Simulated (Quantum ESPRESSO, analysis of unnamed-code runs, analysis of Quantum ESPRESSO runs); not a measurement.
# U centre (hydride ion on a halide site) in NaI: local vibrational mode against experiment (Quantum ESPRESSO), part 2 of 2

Aim: the local vibrational mode of the U centre (hydride ion on a halide site) in NaI, to be set beside the measurement. Set-up: PBE, GBRV 1.5 PBE, cutoffs x 0.3, 32-site cell, PBE lattice, k: 2x2x2 shifted. The model is a cell of 32 host atoms with 1 I taken out and 1 H put in. The frequencies come from force constants among the defect atom and its neighbours, with the masses of the isotopes named.

Quantum ESPRESSO 7.5; PBE, GBRV 1.5 PBE, cutoffs x 0.3, 32-site cell, PBE lattice, k: 2x2x2 shifted.

So far: The structure; Relaxation, charge 0.

## 3. Atom Na6 moved by 0.015 A along x

Force constants come from the forces after small displacements; symmetry gives the rest. One such run is shown.

This step: Quantum ESPRESSO plane-wave DFT, PBE, GBRV 1.5 PBE potentials; single point of a defect supercell.

pw.in

```
&CONTROL
  calculation = 'scf'
  prefix = 'pwscf'
  outdir = './tmp'
  pseudo_dir = './pseudo'
  tprnfor = .true.
  disk_io = 'low'
/
&SYSTEM
  ibrav = 0
  nat = 32
  ntyp = 3
  ecutwfc = 14
  ecutrho = 108
  nbnd = 129
  occupations = 'smearing'
  smearing = 'fd'
  degauss = 0.00073499
/
&ELECTRONS
  conv_thr = 1d-10
  electron_maxstep = 100
  mixing_beta = 0.5
/
ATOMIC_SPECIES
Na    22.9898 na_pbe_v1.5.uspp.F.UPF
I    126.9045 i_pbe_v1.uspp.F.UPF
H      1.0080 h_pbe_v1.4.uspp.F.UPF
CELL_PARAMETERS angstrom
  -5.1507601758    5.1507601758    5.1507601758
   5.1507601758   -5.1507601758    5.1507601758
   5.1507601758    5.1507601758   -5.1507601758
ATOMIC_POSITIONS crystal
Na     0.0000000000    0.0000000000    0.0000000000
Na     0.0000000000    0.2500000000    0.7500000000
[... 3 atom lines left out ...]
Na     0.2999424739    0.3013985697    0.5014560957
Na     0.2999424739    0.5000000000    0.2999424739
[... 2 atom lines left out ...]
Na     0.5000000000    0.2999424739    0.2999424739
[... 1 atom line left out ...]
Na     0.5000000000    0.7000575261    0.7000575261
[... 2 atom lines left out ...]
Na     0.7000575261    0.5000000000    0.7000575261
Na     0.7000575261    0.7000575261    0.5000000000
[... 1 atom line left out ...]
I      0.0037468751    0.2518734375    0.2518734375
[... 1 atom line left out ...]
I     -0.0037468751    0.7481265625    0.7481265625
I      0.2518734375    0.0037468751    0.2518734375
I      0.2518734375    0.2518734375    0.0037468751
[... 4 atom lines left out ...]
H      0.5000000000    0.5000000000    0.5000000000
[... 4 atom lines left out ...]
I      0.7481265625    0.7481265625   -0.0037468751
K_POINTS automatic
2 2 2 1 1 1
```

Launch:

```console
OMP_NUM_THREADS=1 pw.x -in pw.in > pw.out
```

Output:

```text
[banner, memory and clock lines left out]
          URL

     Message from routine setup:
     using ibrav=0 with symmetry is DISCOURAGED, use correct ibrav instead

     G-vector sticks info

     bravais-lattice index     =            0
     lattice parameter (alat)  =      16.8590  a.u.
     unit-cell volume          =    3688.6766 (a.u.)^3
     number of atoms/cell      =           32
     number of atomic types    =            3
     number of electrons       =       250.00
     number of Kohn-Sham states=          129
     kinetic-energy cutoff     =      14.0000  Ry
     charge density cutoff     =     108.0000  Ry
     scf convergence threshold =      1.0E-10
     mixing beta               =       0.5000
     number of iterations used =            8  plain     mixing
     Exchange-correlation=  SLA  PW   PBX  PBC
                           (   1   4   3   4   0   0   0)

     celldm(1)=  16.858962  celldm(2)=   0.000000  celldm(3)=   0.000000
     celldm(4)=   0.000000  celldm(5)=   0.000000  celldm(6)=   0.000000

     crystal axes: (cart. coord. in units of alat)
               a(1) = (  -0.577350   0.577350   0.577350 )
               a(2) = (   0.577350  -0.577350   0.577350 )
               a(3) = (   0.577350   0.577350  -0.577350 )

     reciprocal axes: (cart. coord. in units 2 pi/alat)
               b(1) = ( -0.000000  0.866025  0.866025 )
               b(2) = (  0.866025 -0.000000  0.866025 )
               b(3) = (  0.866025  0.866025  0.000000 )

     PseudoPot. # 1 for Na read from file:
     na_pbe_v1.5.uspp.F.UPF
     Pseudo is Ultrasoft, Zval =  9.0
     Generated by new atomic code, or converted to UPF format
     Using radial grid of  819 points,  5 beta functions with:
                l(1) =   0
                l(2) =   0
                l(3) =   1
                l(4) =   1
                l(5) =   2
     Q(r) pseudized with  8 coefficients,  rinner =    1.250   1.250   1.250
                                                       1.250   1.250

     PseudoPot. # 2 for I  read from file:
     i_pbe_v1.uspp.F.UPF
     Pseudo is Ultrasoft + core correction, Zval =  7.0
     Generated by new atomic code, or converted to UPF format
     Using radial grid of  893 points,  6 beta functions with:
                l(1) =   0
                l(2) =   0
                l(3) =   1
                l(4) =   1
                l(5) =   2
                l(6) =   2
     Q(r) pseudized with  8 coefficients,  rinner =    1.500   1.500   1.500
                                                       1.500   1.500

     PseudoPot. # 3 for H  read from file:
     h_pbe_v1.4.uspp.F.UPF
     Pseudo is Ultrasoft, Zval =  1.0
     Generated by new atomic code, or converted to UPF format
     Using radial grid of  615 points,  2 beta functions with:
                l(1) =   0
                l(2) =   0
     Q(r) pseudized with  8 coefficients,  rinner =    0.700

     atomic species   valence    mass     pseudopotential
     Na                9.00    22.98980     Na( 1.00)
     I                 7.00   126.90450     I ( 1.00)
     H                 1.00     1.00800     H ( 1.00)

      2 Sym. Ops. (no inversion) found ( 1 have fractional translation)

   Cartesian axes

     site n.     atom                  positions (alat units)
         1        Na     tau(   1) = (   0.0000000   0.0000000   0.0000000  )
         2        Na     tau(   2) = (   0.5773503   0.2886751  -0.2886751  )
         3        Na     tau(   3) = (   0.5773503   0.0000000   0.0000000  )
         4        Na     tau(   4) = (   0.5773503  -0.2886751   0.2886751  )
         5        Na     tau(   5) = (   0.2886751   0.5773503  -0.2886751  )
         6        Na     tau(   6) = (   0.2903565   0.2886751   0.0576686  )
         7        Na     tau(   7) = (   0.2886751   0.0576686   0.2886751  )
         8        Na     tau(   8) = (   0.2886751  -0.2886751   0.5773503  )
         9        Na     tau(   9) = (   0.0000000   0.5773503   0.0000000  )
        10        Na     tau(  10) = (   0.0576686   0.2886751   0.2886751  )
        11        Na     tau(  11) = (   0.0000000   0.0000000   0.5773503  )
        12        Na     tau(  12) = (   0.5196817   0.2886751   0.2886751  )
        13        Na     tau(  13) = (  -0.2886751   0.5773503   0.2886751  )
        14        Na     tau(  14) = (  -0.2886751   0.2886751   0.5773503  )
        15        Na     tau(  15) = (   0.2886751   0.5196817   0.2886751  )
        16        Na     tau(  16) = (   0.2886751   0.2886751   0.5196817  )
        17        I      tau(  17) = (   0.2886751   0.2886751  -0.2886751  )
        18        I      tau(  18) = (   0.2886751   0.0021633   0.0021633  )
        19        I      tau(  19) = (   0.2886751  -0.2886751   0.2886751  )
        20        I      tau(  20) = (   0.8660254  -0.0021633  -0.0021633  )
        21        I      tau(  21) = (   0.0021633   0.2886751   0.0021633  )
        22        I      tau(  22) = (   0.0021633   0.0021633   0.2886751  )
        23        I      tau(  23) = (   0.5751870   0.2886751   0.0021633  )
        24        I      tau(  24) = (   0.5751870   0.0021633   0.2886751  )
        25        I      tau(  25) = (  -0.2886751   0.2886751   0.2886751  )
[...]
Davidson diagonalization with overlap
     ethr =  1.00E-02,  avg # of iterations =  5.0

     total energy              =   -2467.18388870 Ry
     estimated scf accuracy    <      13.06218051 Ry

     iteration #  2     ecut=    14.00 Ry     beta= 0.50
     Davidson diagonalization with overlap
     ethr =  5.22E-03,  avg # of iterations =  2.0

     total energy              =   -2468.60615589 Ry
     estimated scf accuracy    <       0.66904435 Ry

     iteration #  3     ecut=    14.00 Ry     beta= 0.50
     Davidson diagonalization with overlap
     ethr =  2.68E-04,  avg # of iterations =  6.2

     total energy              =   -2468.69138435 Ry
     estimated scf accuracy    <       0.03036626 Ry

     iteration #  4     ecut=    14.00 Ry     beta= 0.50
     Davidson diagonalization with overlap
     ethr =  1.21E-05,  avg # of iterations =  9.0

     total energy              =   -2468.69360297 Ry
     estimated scf accuracy    <       0.00158834 Ry

     iteration #  5     ecut=    14.00 Ry     beta= 0.50
     Davidson diagonalization with overlap
     ethr =  6.35E-07,  avg # of iterations =  3.0

     total energy              =   -2468.69386334 Ry
     estimated scf accuracy    <       0.00015739 Ry

     iteration #  6     ecut=    14.00 Ry     beta= 0.50
     Davidson diagonalization with overlap
     ethr =  6.30E-08,  avg # of iterations =  2.0

     total energy              =   -2468.69389285 Ry
     estimated scf accuracy    <       0.00000862 Ry

     iteration #  7     ecut=    14.00 Ry     beta= 0.50
     Davidson diagonalization with overlap
     ethr =  3.45E-09,  avg # of iterations =  3.0

     total energy              =   -2468.69389562 Ry
     estimated scf accuracy    <       0.00000049 Ry

     iteration #  8     ecut=    14.00 Ry     beta= 0.50
     Davidson diagonalization with overlap
     ethr =  1.98E-10,  avg # of iterations =  3.8

     total energy              =   -2468.69389581 Ry
     estimated scf accuracy    <       0.00000012 Ry

     iteration #  9     ecut=    14.00 Ry     beta= 0.50
     Davidson diagonalization with overlap
     ethr =  4.76E-11,  avg # of iterations =  2.0

     total energy              =   -2468.69389584 Ry
     estimated scf accuracy    <          2.0E-09 Ry

     iteration # 10     ecut=    14.00 Ry     beta= 0.50
     Davidson diagonalization with overlap
     ethr =  7.83E-13,  avg # of iterations =  5.0

     total energy              =   -2468.69389585 Ry
     estimated scf accuracy    <          9.0E-10 Ry

     iteration # 11     ecut=    14.00 Ry     beta= 0.50
     Davidson diagonalization with overlap
     ethr =  3.59E-13,  avg # of iterations =  2.0

     total energy              =   -2468.69389585 Ry
     estimated scf accuracy    <          2.4E-10 Ry

     iteration # 12     ecut=    14.00 Ry     beta= 0.50
     Davidson diagonalization with overlap
     ethr =  1.00E-13,  avg # of iterations =  2.0

     End of self-consistent calculation

          k = 0.4330 0.4330 0.4330 (  3244 PWs)   bands (ev):

   -48.7620 -48.7409 -48.7405 -48.6653 -48.6623 -48.6593 -48.4732 -48.4721
   -48.4711 -48.4396 -48.3717 -48.3713 -48.3708 -48.2722 -48.2718 -48.2713
   -16.9961 -16.9911 -16.9858 -16.8191 -16.8083 -16.7988 -16.7838 -16.7772
   -16.7764 -16.7754 -16.7124 -16.7122 -16.6744 -16.6684 -16.6624 -16.5629
   -16.5596 -16.5546 -16.5084 -16.3994 -16.3938 -16.3895 -16.3438 -16.3418
   -16.3409 -16.3093 -16.3054 -16.2499 -16.2491 -16.2484 -16.1665 -16.1464
   -16.1461 -16.1458 -16.0786 -16.0757 -16.0716 -16.0296 -16.0291 -15.8690
   -15.8669 -15.8649 -15.7818 -15.4574 -15.4573 -15.3835 -15.3829 -15.3825
    -3.9625  -3.9610  -3.9594  -3.8555  -2.8928  -2.8911  -2.8897  -2.8358
    -2.8345  -2.8317  -2.8306  -2.8280  -2.4885  -2.4883  -2.4880   4.0374
[...]
14.4148

          k = 0.0000 0.0000 0.4330 (  3264 PWs)   bands (ev):

[...]
13.9560

          k = 0.4330 0.0000 0.0000 (  3264 PWs)   bands (ev):

[...]
13.9561

          k = 0.0000 0.4330 0.0000 (  3264 PWs)   bands (ev):

[...]
5.1380   5.1497   5.5428   5.7137   5.7243   5.9420   5.9430   6.0588
     6.2345   6.2359   6.7617   6.7954   6.7962   7.0162   7.3289   7.5279
     7.6838   7.6853   7.6917   7.6988   7.7115   7.7681   7.7681   7.8414
     7.9125   7.9134   8.3417   8.3435   8.3706   8.5795   8.5941   8.7366
     8.7379   8.8338   8.8682   9.3579   9.3598  13.2908  13.8861  13.8875
    13.9561

     the Fermi energy is    10.5468 ev

!    total energy              =   -2468.69389585 Ry
     estimated scf accuracy    <          2.8E-12 Ry
     smearing contrib. (-TS)   =       0.00000000 Ry
     internal energy E=F+TS    =   -2468.69389585 Ry

     The total energy is F=E-TS. E is the sum of the following terms:
     one-electron contribution =    -922.51301322 Ry
     hartree contribution      =     565.16723227 Ry
     xc contribution           =    -950.05154933 Ry
     ewald contribution        =   -1161.29656557 Ry

     convergence has been achieved in  12 iterations

     Forces acting on atoms (cartesian axes, Ry/au):

     atom    1 type  1   force =     0.00010041    0.00015779    0.00004735
     atom    2 type  1   force =    -0.00010361   -0.00000000    0.00008050
     atom    3 type  1   force =     0.00008303   -0.00013840   -0.00004599
     atom    4 type  1   force =    -0.00009320    0.00000000   -0.00007180
     atom    5 type  1   force =    -0.00004128   -0.00000263    0.00000059
     atom    6 type  1   force =    -0.00818239    0.00000000   -0.00002241
     atom    7 type  1   force =    -0.00012893    0.00002192   -0.00000105
     atom    8 type  1   force =    -0.00000110    0.00000000   -0.00000090
     atom    9 type  1   force =     0.00010041   -0.00015779    0.00004735
     atom   10 type  1   force =     0.00053703    0.00000000   -0.00062591
[...]
atom   28 type  2   force =     0.00002921    0.00001896   -0.00001847
     atom   29 type  2   force =     0.00000697   -0.00000000   -0.00002695
     atom   30 type  2   force =    -0.00001719    0.00001561    0.00002067
     atom   31 type  2   force =     0.00004517    0.00000000   -0.00001156
     atom   32 type  2   force =    -0.00005190   -0.00004978   -0.00001856

     Total force =     0.010048     Total SCF correction =     0.000004
```

The run converged, but on settings that a careful run would not use, so its numbers are not the defect's.

## 4. Local vibrational modes

Analysis of the runs above: force constants by central differences of Quantum ESPRESSO plane-wave DFT, PBE, GBRV 1.5 PBE potentials forces among the atoms nearest to a defect, the others at rest.

The run converged, but on settings that a careful run would not use, so its numbers are not the defect's.

## 5. Outcome

This set-up is not sound: cutoffs far under the files' need. For the record: Threefold local mode of H-: computed 1217 cm⁻¹, measured 426.8 cm⁻¹; 790 cm⁻¹ (185 %) above the measurement. Threefold local mode of D-: computed 866 cm⁻¹, measured 318.5 cm⁻¹; 548 cm⁻¹ (172 %) above the measurement.

[Logs are printed without paths, hosts, clocks, repeated set-up lines and the standing remarks that a program may print on its own settings, such as how far it seeks lower states.]

[Hosts, paths, dates, database ids (printed as entryN), source tags and the programs' standing remarks are cut or masked in the printed files.]

[For some hosts the program warned that the k-mesh of the response run may be too coarse for force constants and the static dielectric constant; such warnings are not shown here.]
